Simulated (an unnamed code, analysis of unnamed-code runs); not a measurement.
# H_Cl in LiCl (Fm-3m), charge −1, part 3 of 3

Aim: the structure, spin and electronic states of H_Cl in LiCl (Fm-3m) with charge −1. The model is a cell of 64 host atoms with 1 Cl taken out and 1 H put in.

unnamed code; plane-wave PAW DFT, PBE; relaxation and single points of a defect supercell at fixed charge in a uniform background.

So far. Step 3 (Single point on the relaxed structure): Under PBE at the zone centre alone, the highest filled state is spin up, spread over 9 of 64 atoms, and the lowest empty one, 1.14 eV above it, is spin down, spread over 20 of 64 atoms.

**3. Single point on the relaxed structure (continued)**

Level of this step: plane-wave PAW DFT, PBE; single point of a charged defect supercell on the structure relaxed with PBE (unnamed code).

ELF in the ac plane at fractional y = 0.500, through the centre, with atoms of Li and Cl and H within 0.45 Å of it. It is the smooth field of the valence electrons, not physical close to the nuclei.

Ten even steps from '_' (0.17 × 1e-1) to '@' (9.99 × 1e-1), each cell a mean:
```
@@++__--##%%##**##%%##==__::##**__..**%%%%****%%%%**....%%
..____..++##%%%%%%%%++..____________::**%%%%%%%%##--____..
====::__..==**##**++..__..==****++::__::++####**--____::==
%%%%**--____......____::**%%%%%%%%**::__........__..==##%%
##%%%%**::____==++..__++%%%%####%%%%**..__::==..__--##%%%%
--**%%##==__==@@@@==__++%%%%==--##%%##..::%%@@**__++%%%%**
++##%%##==__..####::__==##%%####%%%%**....##%%==__==%%%%##
%%%%##++::____......::::++##%%%%%%**--____________::**%%%%
##**++::__::++**##%%**==::--++++==::__..--====--..__..++##
::::..____::**%%@@@@@@##::__________..++##%%%%##++::____::
______..::--++##@@@@@@%%::::####..__++%%%%%%##%%%%++..____
%%--__++%%%%##++##%%@@##..++@@@@--..**%%%%==--##%%##::__**
@@**..%%@@@@@@##++**##++....++==__..**%%%%****%%%%**....@@
++..::@@@@@@@@@@++::::::..__________--##%%%%%%%%##==____--
____::%%@@@@@@@@++..__..::==++++--..__::**####**--____....
**==..::****==--..____--**%%%%%%##++..__........__..==**##
%%##++..__..----____::**%%%%##%%%%##++____--::____++##%%%%
**%%##==__++@@@@--__--##%%##--==%%%%**__++@@@@::..##%%##++
++%%%%++__--%%##..__::##%%%%****%%%%++__--%%##..::##%%##--
%%%%##==______________==##%%%%%%%%**--__________..++%%%%%%
%%##==..__::==++==::____--**##**++::__..--====::__..++##%%
--::____--##%%%%%%##==..__......____..++##%%%%##==....--==
::____::**%%%%##%%%%##--__..++==____++%%%%%%%%%%##==____..
@@++__==%%%%**--++%%%%==__**@@@@::..**%%##====##%%**....%%
```
Columns run along a (10.3 Å), rows up along c (10.3 Å). Atoms in or near the plane, at fractional coordinates: Li at (0.00, 0.99), Li at (0.22, 0.25), Cl at (0.98, 0.23), Cl at (0.25, 0.00), Li at (0.00, 0.47), Li at (0.27, 0.75), Cl at (0.00, 0.75), H at (0.18, 0.42), Li at (0.50, 0.01), Li at (0.74, 0.25), Cl at (0.50, 0.25), Cl at (0.75, 0.00), Li at (0.50, 0.52), Li at (0.76, 0.75) and more.

Valence density in the ac plane at fractional y = 0.500, through the centre, with atoms of Li and Cl and H within 0.45 Å of it. It is the smooth field of the valence electrons, not physical close to the nuclei.

Ten steps, logarithmic in the rise over the least value, from '_' (0.0 e/Å³) to '@' (7.5 e/Å³), each cell a mean:
```
@@**....--++********--..__==##**::..::++********++::..--%%
--..____::==++**++==::..____....____..--++****++--..____::
::....__..::::----::..__..::::::::......::----::..____..::
====--..______....____..::==++++==--..____......____::--==
****++--..__::++**::__::==********++::....==++--__..--++**
--****--..__++@@@@**..::==**++--**++--..--%%@@##..::==****
****++--..__--####==..::==********++::..::##%%++..::==****
**++==::______....____..::==++++==--..____..::____..::==++
--::..__________________....::::::..____..::::..____..::--
..__________________________....____..::--======::..______
..________________..______==####--__::==++******==::______
##++......::......______..++@@@@++..::++**++==**++--..::**
@@##::::====--::..________::++++..__::==********++::..--%%
**==::--++**==::..__________________..--++++**++--..__..++
......::==++--::________....::::..____..::----::..______..
--::....::::::..______..::==++==--::..____....______..::--
++==--....--++++..____::==******++==::__::++==..__::==++**
****==::..**@@@@==__..--++**==++**++::..**@@%%==..--++****
++**==::..++%%##::__..--++********==::..++%%##--..--++**==
**++--..____....______..--++++++==--..____::..__..::==****
==--::____....::....____..::----::..____..::::......::====
::..____..--======--..______....____..::--====--::......::
==..__..--++******++--..__--**++::__::==********==::__..--
@@**....--****--****==::..**@@@@==..::++**++++**++::..--%%
```
Columns run along a (10.3 Å), rows up along c (10.3 Å). Atoms in or near the plane, at fractional coordinates: Li at (0.00, 0.99), Li at (0.22, 0.25), Cl at (0.98, 0.23), Cl at (0.25, 0.00), Li at (0.00, 0.47), Li at (0.27, 0.75), Cl at (0.00, 0.75), H at (0.18, 0.42), Li at (0.50, 0.01), Li at (0.74, 0.25), Cl at (0.50, 0.25), Cl at (0.75, 0.00), Li at (0.50, 0.52), Li at (0.76, 0.75) and more.

From the caveats of place-levels on the PBE run of this state at the zone centre alone, each cut to its opening words:

- charge −1 (1 μB): its only k-point is the zone centre, where a defect's energies can be off by tenths of an eV or more
- charge −1 (1 μB): its displacements don't fall off away from the defect: farther atoms stand 0.04 Å off the host's places

**4. Results**

| Property | Result |
| --- | --- |
| charge | −1 |
| total moment | 1.00 μB, locked in the input |
| energy gained in the first finished relaxation of this state as set up | 0.83 eV, from the randomly displaced start |
| largest displacement from the ideal sites | 1.09 Å |
| neighbours of H31 | Li 1.84, Li 1.85, Li 1.85, Li 1.85, Cl 2.82, Cl 3.17, Cl 3.17, Cl 3.17, Cl 3.17 Å |
| correction by place-levels, image charge and alignment (PBE) | 0.29 eV |
| move of H31 off its site | 1.09 Å |
| highest filled state at the first k-point | spin up, spread over 9 of 64 atoms |
| lowest empty state at the first k-point | 1.14 eV above it, spin down, spread over 20 of 64 atoms |
| largest contact hyperfine coupling | 77 MHz (1H, H31) |

In words: At charge −1 the cell relaxes by 0.83 eV from its start (a figure that depends in part on that start) in its first finished relaxation; after the last one (PBE) atoms stand up to 1.09 Å from the ideal sites; at the first k-point the highest filled state is spread over 9 of 64 atoms and the lowest empty one lies 1.14 eV above it. place-levels (PBE) holds charge −1 at 1 μB, and puts (0/−1) at 5.92 eV above the valence top, with a gap of 6.26 eV. The energy fell by 0.830 eV from the randomly displaced start; against the sites as typed, H31 ends farthest off, by 1.09 Å, once the mean shift is taken out. H31 ends 1.09 Å from where it was put, so the defect's name tells the start alone. Against a neutral run at the same places, place-levels reads the difference in charge as narrow (1.02 Å where it is widest against the cell, wide from 1.78 Å); the carrier so read can be that of either run. Keep in mind: sampling at the zone centre alone can move energies of charged and open-shell states by tenths of an eV or more in cells of this size; PBE makes the gap too small and tends to spread out bound carriers.

Wall times in the study that this comes from, which may hold more runs than are used here (unnamed code), on shared hosts:

| run | level | formula | atoms | charge | k-mesh | cutoff | hardware | runs | wall time |
| --- | --- | --- | --- | --- | --- | --- | --- | --- | --- |
| relaxation of atoms | PBE | Li32HCl31 | 64 | 0 | 1×1×1 | 420 eV | 4 threads of Arm Neoverse V2 | 1 | 46 s |
| relaxation of atoms | PBE, spin-polarised | Li32HCl31 | 64 | -1 to 0 | 1×1×1 | 420 eV | 4 threads of Arm Neoverse V2 | 2 | 2.2 to 4 min each |
| write-host-input (post-processing) | PBE | LiCl | 2 | 0 | – | – | 4 threads of Arm Neoverse V2 | 2 | 0.2 to 0.26 s each |
| SCF | PBE | LiCl; Li32HCl31 | 2 to 64 | 0 | 1×1×1 to 9×9×9 | 420 eV to 820 eV | 4 threads of Arm Neoverse V2 | 4 | 0.28 to 25 s each |
| SCF, from a saved state | PBE | Li32HCl31 | 64 | 0 | 1×1×1 | 420 eV to 820 eV | 4 threads of Arm Neoverse V2 | 15 | 3.2 to 24 s each |
| SCF and fields at the nuclei, from a saved state | PBE, spin-polarised | Li32HCl31 | 64 | -1 | 1×1×1 | 420 eV | 4 threads of Arm Neoverse V2 | 1 | 14 s |
| SCF and bands | PBE | LiCl | 8 | 0 | 2×2×2 | 420 eV | 4 threads of Arm Neoverse V2 | 1 | 2.5 s |
| place-levels (post-processing) | PBE | Li32HCl31 | 64 | 0 | – | – | 4 threads of Arm Neoverse V2 | 1 | 0.19 s |
| phonons of some atoms, from a saved state | PBE | Li32HCl31 | 64 | 0 | 1×1×1 | 420 eV | 4 threads of Arm Neoverse V2 | 1 | 3.2 min |
| SCF, from a saved state | PBE, spin-polarised | Li32HCl31 | 64 | -1 to 0 | 1×1×1 | 420 eV | 4 threads of Arm Neoverse V2 | 29 | 2.3 to 57 s each |
| relaxation of atoms, from a saved state | PBE, spin-polarised | Li32HCl31 | 64 | 0 | 1×1×1 | 420 eV | 4 threads of Arm Neoverse V2 | 1 | 2.7 min |
| phonons of some atoms, from a saved state | PBE, spin-polarised | Li32HCl31 | 64 | 0 | 1×1×1 | 420 eV | 4 threads of Arm Neoverse V2 | 1 | 2.2 min |
| sum-sidebands (post-processing) | PBE | Li32HCl31 | 64 | 0 | – | – | 4 threads of Arm Neoverse V2 | 2 | 1.5 to 1.8 s each |
| place-levels (post-processing) (altered settings) | PBE | Li32HCl31 | 64 | 0 | – | – | 4 threads of Arm Neoverse V2 | 1 | 0.13 s |
| cell relaxation | PBE | LiCl | 2 | 0 | 9×9×9 | 420 eV | 4 threads of Arm Neoverse V2 | 1 | 0.95 s |
| DFPT phonons | PBE | LiCl | 2 | 0 | 8×8×8 | 420 eV | 4 threads of Arm Neoverse V2 | 1 | 2.3 s |
| relaxation of atoms | PBE | Cl; H | 2 | 0 | 1×1×1 | 420 eV | 1 thread of Intel Xeon at 2.80GHz (Skylake/Cascade Lake) | 2 | 8.5 to 17 s each |
| cell relaxation | PBE | Li | 1 | 0 | 15×15×15 | 420 eV | 1 thread of Intel Xeon at 2.80GHz (Skylake/Cascade Lake) | 1 | 4.9 s |

Each time is that of one step. Some steps read the files of earlier runs, which need not all be listed here.

[Logs are printed without paths, hosts, clocks, repeated set-up lines and the standing remarks that a program may print on its own settings, such as how far it seeks lower states.]

[Hosts, paths, dates, database ids (printed as entryN), source tags and the programs' standing remarks are cut or masked in the printed files.]

[A defect's name tells the site on which it was built; relaxed atoms can leave that site.]

[For some hosts the program warned that the k-mesh of the response run may be too coarse for force constants and the static dielectric constant; such warnings are not shown here.]
